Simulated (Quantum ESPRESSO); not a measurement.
# The (100) face of fcc Sr (6-atom slab): surface electronic structure, part 5 of 6

Wanted: the bands by layer, the work function or ionisation potential, and valence spectra of the (100) face of fcc Sr (6-atom slab).

Quantum ESPRESSO 7.5; DFT, PBEsol, plane waves, ultrasoft GBRV pseudopotentials, scalar-relativistic.

So far, work function, upper face (eV): step 4 (planar potential and vacuum level) 2.52.

### Step 6. Bands by layer (continued)

States with weight above 0.08 nearest the zero at (½,0) of the zone, within the window kept, -3.6 to 2.4 eV (levels that the program groups as degenerate share a row):

```csv
E (eV),"weight, total","weight, top","weight, middle"
-0.57,2.00,0.17,0.48
-0.34,2.00,0.40,0.03
-0.01,2.00,0.42,0.47
0.36,2.00,0.26,0.31
0.39,2.00,0.39,0.04
0.51,2.00,0.21,0.77
0.72,2.00,0.12,0.14
0.91,2.00,0.04,0.72
1.80,4.00,1.95,0.00
2.21,2.00,0.55,0.16
```

States with weight above 0.08 nearest the zero at Γ of the zone, within the window kept, -3.6 to 2.4 eV (levels that the program groups as degenerate share a row):

```csv
E (eV),"weight, total","weight, top","weight, middle"
-1.33,1.00,0.19,0.15
-0.81,1.00,0.09,0.21
0.33,1.00,0.14,0.16
0.43,1.00,0.25,0.02
0.47,1.00,0.41,0.01
0.49,1.00,0.42,0.01
0.77,1.00,0.21,0.30
1.22,1.00,0.05,0.27
1.28,1.00,0.18,0.15
1.74,1.00,0.12,0.23
```

States with weight above 0.08 nearest the zero at (0,½) of the zone, within the window kept, -3.6 to 2.4 eV (levels that the program groups as degenerate share a row):

```csv
E (eV),"weight, total","weight, top","weight, middle"
-1.35,2.00,0.15,0.40
-1.25,2.00,0.20,0.34
-1.08,2.00,0.55,0.24
0.10,2.00,0.46,0.26
0.32,2.00,0.43,0.39
0.67,2.00,0.42,0.27
1.21,2.00,0.36,0.33
1.74,2.00,0.50,0.17
1.89,2.00,0.66,0.06
2.12,2.00,0.17,0.46
```

States with weight above 0.08 nearest the zero at (½,½) of the zone, within the window kept, -3.6 to 2.4 eV (levels that the program groups as degenerate share a row):

```csv
E (eV),"weight, total","weight, top","weight, middle"
-1.35,2.00,0.15,0.40
-1.25,2.00,0.20,0.34
-1.08,2.00,0.55,0.24
0.10,2.00,0.46,0.26
0.32,2.00,0.43,0.39
0.67,2.00,0.42,0.27
1.21,2.00,0.36,0.33
1.74,2.00,0.50,0.17
1.89,2.00,0.66,0.06
2.12,2.00,0.17,0.46
```

### Step 7. Other settings: self-consistent run

This step: DFT, PBEsol, plane waves, ultrasoft GBRV pseudopotentials, scalar-relativistic; changed: mixing_beta = 0.7, mixing_mode = "TF", K_POINTS = [8, 8, 1] (Quantum ESPRESSO 7.5).

Other settings are tried. It starts from the last accepted geometry of the run before, which hadn't met its force target.

Contents of scf.in:

```
&control
  calculation = 'scf'
  prefix = 'pes'
  outdir = './tmp'
  pseudo_dir = './pp'
  tprnfor = .true.
/
&system
  ibrav = 0
  nat = 6
  ntyp = 1
  ecutwfc = 40.0
  ecutrho = 200.0
  occupations = 'smearing'
  nbnd = 48
  smearing = 'fd'
  degauss = 0.00367
/
&electrons
  conv_thr = 3.6e-08
  mixing_beta = 0.7
  electron_maxstep = 120
  mixing_mode = 'TF'
  mixing_ndim = 4
/
ATOMIC_SPECIES
Sr 87.6200 sr_pbesol_v1.uspp.F.UPF
CELL_PARAMETERS angstrom
 4.302532440 0.000000000 0.000000000
 -4.302532440 4.302532440 0.000000000
 0.000000000 0.000000000 28.211748260
ATOMIC_POSITIONS crystal
Sr 1.000000000 1.000000000 0.760012390
Sr 1.000000000 0.500000000 0.660324920
Sr 1.000000000 1.000000000 0.553919910
Sr 1.000000000 0.500000000 0.446080090
Sr 1.000000000 1.000000000 0.339675080
Sr 1.000000000 0.500000000 0.239987610
K_POINTS automatic
8 8 1 0 0 0
```

Run with:

```sh
$ OMP_NUM_THREADS=1 mpirun -n 4 pw.x -nk 4 -in scf.in > scf.out
```

Log:

```text
[banner, memory and clock lines left out]
Program PWSCF v.7.5 starts

          URL

     Message from routine setup:
     using ibrav=0 with symmetry is DISCOURAGED, use correct ibrav instead

     G-vector sticks info

     bravais-lattice index     =            0
     lattice parameter (alat)  =       8.1306  a.u.
     unit-cell volume          =    3524.3165 (a.u.)^3
     number of atoms/cell      =            6
     number of atomic types    =            1
     number of electrons       =        60.00
     number of Kohn-Sham states=           48
     kinetic-energy cutoff     =      40.0000  Ry
     charge density cutoff     =     200.0000  Ry
     scf convergence threshold =      3.6E-08
     mixing beta               =       0.7000
     number of iterations used =            4  TF        mixing
     Exchange-correlation= SLA  PW   PSX  PSC
                           (   1   4  10   8   0   0   0)

     celldm(1)=   8.130608  celldm(2)=   0.000000  celldm(3)=   0.000000
     celldm(4)=   0.000000  celldm(5)=   0.000000  celldm(6)=   0.000000

     crystal axes: (cart. coord. in units of alat)
               a(1) = (   1.000000   0.000000   0.000000 )
               a(2) = (  -1.000000   1.000000   0.000000 )
               a(3) = (   0.000000   0.000000   6.557010 )

     reciprocal axes: (cart. coord. in units 2 pi/alat)
               b(1) = (  1.000000  1.000000 -0.000000 )
               b(2) = (  0.000000  1.000000  0.000000 )
               b(3) = (  0.000000 -0.000000  0.152509 )

     PseudoPot. # 1 for Sr read from file:
     ./pp/sr_pbesol_v1.uspp.F.UPF
     Pseudo is Ultrasoft + core correction, Zval = 10.0
     Generated by new atomic code, or converted to UPF format
     Using radial grid of  883 points,  6 beta functions with:
                l(1) =   0
                l(2) =   0
                l(3) =   1
                l(4) =   1
                l(5) =   2
                l(6) =   2
     Q(r) pseudized with  6 coefficients,  rinner =    1.400   1.400   1.400
                                                       1.400   1.400

     atomic species   valence    mass     pseudopotential
     Sr               10.00    87.62000     Sr( 1.00)

     16 Sym. Ops., with inversion, found ( 8 have fractional translation)

   Cartesian axes

     site n.     atom                  positions (alat units)
         1        Sr     tau(   1) = (   0.0000000   1.0000000   4.9834088  )
         2        Sr     tau(   2) = (   0.5000000   0.5000000   4.3297571  )
         3        Sr     tau(   3) = (   0.0000000   1.0000000   3.6320584  )
         4        Sr     tau(   4) = (   0.5000000   0.5000000   2.9249516  )
         5        Sr     tau(   5) = (   0.0000000   1.0000000   2.2272529  )
         6        Sr     tau(   6) = (   0.5000000   0.5000000   1.5736012  )

     number of k points=    15  Fermi-Dirac smearing, width (Ry)=  0.0037
                       cart. coord. in units 2pi/alat
        k(    1) = (   0.0000000   0.0000000   0.0000000), wk =   0.0312500
        k(    2) = (   0.0000000   0.1250000   0.0000000), wk =   0.1250000
        k(    3) = (   0.0000000   0.2500000   0.0000000), wk =   0.1250000
        k(    4) = (   0.0000000   0.3750000   0.0000000), wk =   0.1250000
        k(    5) = (   0.0000000  -0.5000000   0.0000000), wk =   0.0625000
        k(    6) = (   0.1250000   0.1250000   0.0000000), wk =   0.1250000
        k(    7) = (   0.1250000   0.2500000   0.0000000), wk =   0.2500000
        k(    8) = (   0.1250000   0.3750000   0.0000000), wk =   0.2500000
        k(    9) = (   0.1250000   0.5000000   0.0000000), wk =   0.1250000
        k(   10) = (   0.2500000   0.2500000   0.0000000), wk =   0.1250000
        k(   11) = (   0.2500000   0.3750000   0.0000000), wk =   0.2500000
        k(   12) = (   0.2500000   0.5000000   0.0000000), wk =   0.1250000
        k(   13) = (   0.3750000   0.3750000   0.0000000), wk =   0.1250000
        k(   14) = (   0.3750000   0.5000000   0.0000000), wk =   0.1250000
        k(   15) = (  -0.5000000  -0.5000000   0.0000000), wk =   0.0312500

     Dense  grid:   168239 G-vectors     FFT dimensions: (  40,  54, 240)

     Smooth grid:   120547 G-vectors     FFT dimensions: (  36,  48, 216)

     Check: negative core charge=   -0.000001

     Initial potential from superposition of free atoms

     starting charge      59.8154, renormalised to      60.0000

     negative rho (up, down):  3.818E-01 0.000E+00
     Starting wfcs are   78 randomized atomic wfcs

     per-process dynamical memory:   161.2 Mb

     Self-consistent Calculation

     iteration #  1     ecut=    40.00 Ry     beta= 0.70
     Davidson diagonalization with overlap
     ethr =  1.00E-02,  avg # of iterations =  2.0

     negative rho (up, down):  3.841E-01 0.000E+00

     total energy              =    -420.31955949 Ry
     estimated scf accuracy    <       0.64135629 Ry

     iteration #  2     ecut=    40.00 Ry     beta= 0.70
     Davidson diagonalization with overlap
     ethr =  1.07E-03,  avg # of iterations =  1.0

     negative rho (up, down):  3.977E-01 0.000E+00

     total energy              =    -420.27087652 Ry
     estimated scf accuracy    <       0.33962636 Ry

     iteration #  3     ecut=    40.00 Ry     beta= 0.70
     Davidson diagonalization with overlap
     ethr =  5.66E-04,  avg # of iterations =  1.9

     negative rho (up, down):  4.034E-01 0.000E+00

     total energy              =    -420.28831059 Ry
     estimated scf accuracy    <       0.03839146 Ry

     iteration #  4     ecut=    40.00 Ry     beta= 0.70
     Davidson diagonalization with overlap
     ethr =  6.40E-05,  avg # of iterations =  5.4

     negative rho (up, down):  4.020E-01 0.000E+00

     total energy              =    -420.28955388 Ry
     estimated scf accuracy    <       0.03042877 Ry

     iteration #  5     ecut=    40.00 Ry     beta= 0.70
     Davidson diagonalization with overlap
     ethr =  5.07E-05,  avg # of iterations =  2.8

     negative rho (up, down):  3.911E-01 0.000E+00

     total energy              =    -420.28803607 Ry
     estimated scf accuracy    <       0.01338145 Ry

     iteration #  6     ecut=    40.00 Ry     beta= 0.70
     Davidson diagonalization with overlap
     ethr =  2.23E-05,  avg # of iterations =  5.3

     negative rho (up, down):  3.958E-01 0.000E+00

     total energy              =    -420.28755411 Ry
     estimated scf accuracy    <       0.00696031 Ry

     iteration #  7     ecut=    40.00 Ry     beta= 0.70
     Davidson diagonalization with overlap
     ethr =  1.16E-05,  avg # of iterations =  2.1

[...]
Davidson diagonalization with overlap
     ethr =  5.88E-06,  avg # of iterations =  3.7

     negative rho (up, down):  4.099E-01 0.000E+00

     total energy              =    -420.28770898 Ry
     estimated scf accuracy    <       0.00215548 Ry

     iteration # 10     ecut=    40.00 Ry     beta= 0.70
     Davidson diagonalization with overlap
     ethr =  3.59E-06,  avg # of iterations =  4.1

     negative rho (up, down):  4.133E-01 0.000E+00

     total energy              =    -420.28790094 Ry
     estimated scf accuracy    <       0.00150099 Ry

     iteration # 11     ecut=    40.00 Ry     beta= 0.70
     Davidson diagonalization with overlap
     ethr =  2.50E-06,  avg # of iterations =  2.6

     negative rho (up, down):  4.000E-01 0.000E+00

     total energy              =    -420.28815441 Ry
     estimated scf accuracy    <       0.00092080 Ry

     iteration # 12     ecut=    40.00 Ry     beta= 0.70
     Davidson diagonalization with overlap
     ethr =  1.53E-06,  avg # of iterations =  4.9

     negative rho (up, down):  4.002E-01 0.000E+00

     total energy              =    -420.28831832 Ry
     estimated scf accuracy    <       0.00013117 Ry

     iteration # 13     ecut=    40.00 Ry     beta= 0.70
     Davidson diagonalization with overlap
     ethr =  2.19E-07,  avg # of iterations =  1.8

     negative rho (up, down):  3.975E-01 0.000E+00

     total energy              =    -420.28833817 Ry
     estimated scf accuracy    <       0.00004152 Ry

     iteration # 14     ecut=    40.00 Ry     beta= 0.70
     Davidson diagonalization with overlap
     ethr =  6.92E-08,  avg # of iterations =  4.3

     negative rho (up, down):  3.971E-01 0.000E+00

     total energy              =    -420.28836146 Ry
     estimated scf accuracy    <       0.00000236 Ry

     iteration # 15     ecut=    40.00 Ry     beta= 0.70
     Davidson diagonalization with overlap
     ethr =  3.94E-09,  avg # of iterations =  3.5

     negative rho (up, down):  3.971E-01 0.000E+00

     total energy              =    -420.28838211 Ry
     estimated scf accuracy    <       0.00000092 Ry

     iteration # 16     ecut=    40.00 Ry     beta= 0.70
     Davidson diagonalization with overlap
     ethr =  1.54E-09,  avg # of iterations =  3.5

     negative rho (up, down):  3.971E-01 0.000E+00

     total energy              =    -420.28838476 Ry
     estimated scf accuracy    <       0.00000050 Ry

     iteration # 17     ecut=    40.00 Ry     beta= 0.70
     Davidson diagonalization with overlap
     ethr =  8.30E-10,  avg # of iterations =  2.7

     negative rho (up, down):  3.971E-01 0.000E+00

     total energy              =    -420.28839034 Ry
     estimated scf accuracy    <       0.00000026 Ry

     iteration # 18     ecut=    40.00 Ry     beta= 0.70
     Davidson diagonalization with overlap
     ethr =  4.42E-10,  avg # of iterations =  3.1

     negative rho (up, down):  3.971E-01 0.000E+00

     total energy              =    -420.28839101 Ry
     estimated scf accuracy    <       0.00000018 Ry

     iteration # 19     ecut=    40.00 Ry     beta= 0.70
     Davidson diagonalization with overlap
     ethr =  3.00E-10,  avg # of iterations =  2.9

     negative rho (up, down):  3.971E-01 0.000E+00

     total energy              =    -420.28839094 Ry
     estimated scf accuracy    <       0.00000004 Ry

     iteration # 20     ecut=    40.00 Ry     beta= 0.70
     Davidson diagonalization with overlap
     ethr =  6.19E-11,  avg # of iterations =  1.8

     negative rho (up, down):  3.971E-01 0.000E+00

     End of self-consistent calculation

          k = 0.0000 0.0000 0.0000 ( 15087 PWs)   bands (ev):

   -34.6526 -34.6526 -34.2044 -34.1961 -34.0501 -34.0500 -16.6898 -16.6898
   -16.5705 -16.5705 -16.5705 -16.5705 -16.2531 -16.1761 -16.1674 -16.1674
   -16.1346 -16.1346 -16.0557 -16.0470 -15.9992 -15.9992 -15.9987 -15.9987
    -1.1860  -0.9057  -0.3838   0.3130   1.0302   1.5564   2.6941   2.7944
     2.8374   2.8558   3.1344   3.5852   3.6437   4.1082   4.2356   4.6041
     4.6806   4.6887   4.6887   4.7835   4.7835   4.8911   5.0548   5.0548

          k = 0.0000 0.1250 0.0000 ( 15051 PWs)   bands (ev):

   -34.6520 -34.6520 -34.2034 -34.1958 -34.0495 -34.0494 -16.6883 -16.6883
   -16.5851 -16.5851 -16.5692 -16.5692 -16.2494 -16.1960 -16.1647 -16.1615
   -16.1519 -16.1343 -16.0519 -16.0480 -16.0125 -16.0115 -15.9984 -15.9980
    -1.0233  -0.7482  -0.2362   0.4504   1.1624   1.6964   2.7039   2.7944
     2.9025   2.9187   3.1108   3.5156   3.5802   4.0205   4.1011   4.4497
     4.5364   4.6127   4.7460   4.7866   4.8062   4.9809   4.9958   5.0288

          k = 0.0000 0.2500 0.0000 ( 15036 PWs)   bands (ev):

   -34.6505 -34.6505 -34.2010 -34.1951 -34.0480 -34.0480 -16.6849 -16.6848
   -16.6200 -16.6200 -16.5659 -16.5659 -16.2445 -16.2306 -16.1850 -16.1632
   -16.1575 -16.1341 -16.0507 -16.0481 -16.0435 -16.0391 -15.9966 -15.9964
    -0.5565  -0.3011   0.1743   0.8174   1.4993   2.0668   2.5216   2.6265
[...]
k = 0.0000 0.3750 0.0000 ( 15030 PWs)   bands (ev):

[...]
k = 0.0000-0.5000 0.0000 ( 15044 PWs)   bands (ev):

[...]
k = 0.1250 0.1250 0.0000 ( 15045 PWs)   bands (ev):

[...]
k = 0.1250 0.2500 0.0000 ( 15051 PWs)   bands (ev):

[...]
k = 0.1250 0.3750 0.0000 ( 15053 PWs)   bands (ev):

[...]
k = 0.1250 0.5000 0.0000 ( 15050 PWs)   bands (ev):

[...]
k = 0.2500 0.2500 0.0000 ( 15060 PWs)   bands (ev):

[...]
k = 0.2500 0.3750 0.0000 ( 15059 PWs)   bands (ev):

[...]
k = 0.2500 0.5000 0.0000 ( 15080 PWs)   bands (ev):

[...]
k = 0.3750 0.3750 0.0000 ( 15090 PWs)   bands (ev):

[...]
k = 0.3750 0.5000 0.0000 ( 15102 PWs)   bands (ev):

[...]
2.7704   2.7704   2.8386   2.8386   3.1719   3.1719   3.3081   3.3081
     3.8091   3.8091   4.1003   4.1003   4.8683   4.8683   5.4750   5.4750

          k =-0.5000-0.5000 0.0000 ( 15096 PWs)   bands (ev):

   -34.6444 -34.6444 -34.1917 -34.1917 -34.0418 -34.0418 -16.6665 -16.6665
   -16.6561 -16.6561 -16.6561 -16.6561 -16.2655 -16.2655 -16.2150 -16.2150
   -16.1800 -16.1800 -16.0823 -16.0823 -16.0805 -16.0805 -16.0511 -16.0511
     1.7980   1.7980   2.0265   2.0265   2.3581   2.3581   2.7238   2.7238
     2.7522   2.7522   2.8766   2.8766   3.0809   3.0809   3.2750   3.2750
     4.1593   4.1593   4.1597   4.1597   4.5697   4.5697   5.3397   5.3397

     the Fermi energy is     2.3495 ev

!    total energy              =    -420.28839118 Ry
     estimated scf accuracy    <       0.00000002 Ry
     smearing contrib. (-TS)   =      -0.00477826 Ry
     internal energy E=F+TS    =    -420.28361292 Ry

     The total energy is F=E-TS. E is the sum of the following terms:
     one-electron contribution =   -1018.81556659 Ry
     hartree contribution      =     508.96788484 Ry
     xc contribution           =    -107.89127993 Ry
     ewald contribution        =     197.45534877 Ry

     convergence has been achieved in  20 iterations

     negative rho (up, down):  3.971E-01 0.000E+00

     Forces acting on atoms (cartesian axes, Ry/au):

     atom    1 type  1   force =     0.00000000    0.00000000    0.00110082
     atom    2 type  1   force =     0.00000000    0.00000000   -0.00472865
     atom    3 type  1   force =     0.00000000    0.00000000   -0.00046608
     atom    4 type  1   force =     0.00000000    0.00000000    0.00046608
     atom    5 type  1   force =     0.00000000    0.00000000    0.00472865
     atom    6 type  1   force =     0.00000000    0.00000000   -0.00110082

     Total force =     0.006898     Total SCF correction =     0.000177

     XML data file, charge density, pseudopotentials, collected wavefunctions

                                        0.00s GPU  (     365 calls)
```

The job ended after 2.4 min (4 MPI ranks of Intel Xeon Platinum 8259CL at 2.50GHz (Skylake/Cascade Lake), shared host; 9.6 min of CPU time).

Residual by cycle:

cycle, log10 residual and a bar from the least value:
```
        1        0.9 ##############################
        3       -0.3 #########################
        4       -0.4 #########################
        6       -1.0 ######################
        8       -1.3 #####################
       10       -1.7 ###################
       11       -1.9 ###################
       13       -3.2 #############
       15       -4.9 #######
       17       -5.5 ####
       18       -5.6 ####
       20       -6.6
```

The run finished with changed settings (mixing_beta = 0.7, mixing_mode = "TF" and K_POINTS = [8, 8, 1]); it serves as a test.

### Step 8. Other settings: planar potential

pp.x writes the bare plus Hartree potential and average.x takes its planar mean, whose flat part in the vacuum is the vacuum level.

Contents of pp.in:

```
&inputpp
  prefix = 'pes'
  outdir = './tmp'
  filplot = 'v.dat'
  plot_num = 11
/
```

Contents of average.in:

```
1
v.dat
1.0
400
3
3.779
```

Run with:

```sh
$ OMP_NUM_THREADS=1 pp.x -in pp.in > pp.out
$ OMP_NUM_THREADS=1 average.x < average.in > average.out
```

Log:

```text
[banner, memory and clock lines left out]
Program POST-PROC v.7.5 starts

          URL

     ./tmp/pes.save/

     IMPORTANT: XC functional enforced from input :
     Exchange-correlation= PBESOL
                           (   1   4  10   8   0   0   0)
     Any further DFT definition will be discarded
     Please, verify this is what you really want

     G-vector sticks info

     Check: negative core charge=   -0.000001

     negative rho (up, down):  3.971E-01 0.000E+00

     Calling punch_plot, plot_num =  11
     Writing data to file  v.dat
     Message from routine chdens:
     namelist plot not found or invalid, exiting
```

Elapsed: 4.7 s, on 1 MPI rank.

The run finished with changed settings (mixing_beta = 0.7, mixing_mode = "TF" and K_POINTS = [8, 8, 1]); it serves as a test.

(Continued in part 6 of 6.)

[Logs are printed without paths, hosts, clocks, repeated set-up lines and the standing remarks that a program may print on its own settings, such as how far it seeks lower states.]

[Hosts, paths, dates, database ids (printed as entryN), source tags and the programs' standing remarks are cut or masked in the printed files.]

[Maps of the electrostatic potential energy from the unnamed code leave out the sawtooth potential of an applied field or a dipole correction, so their vacuum need not be flat; work functions include it.]
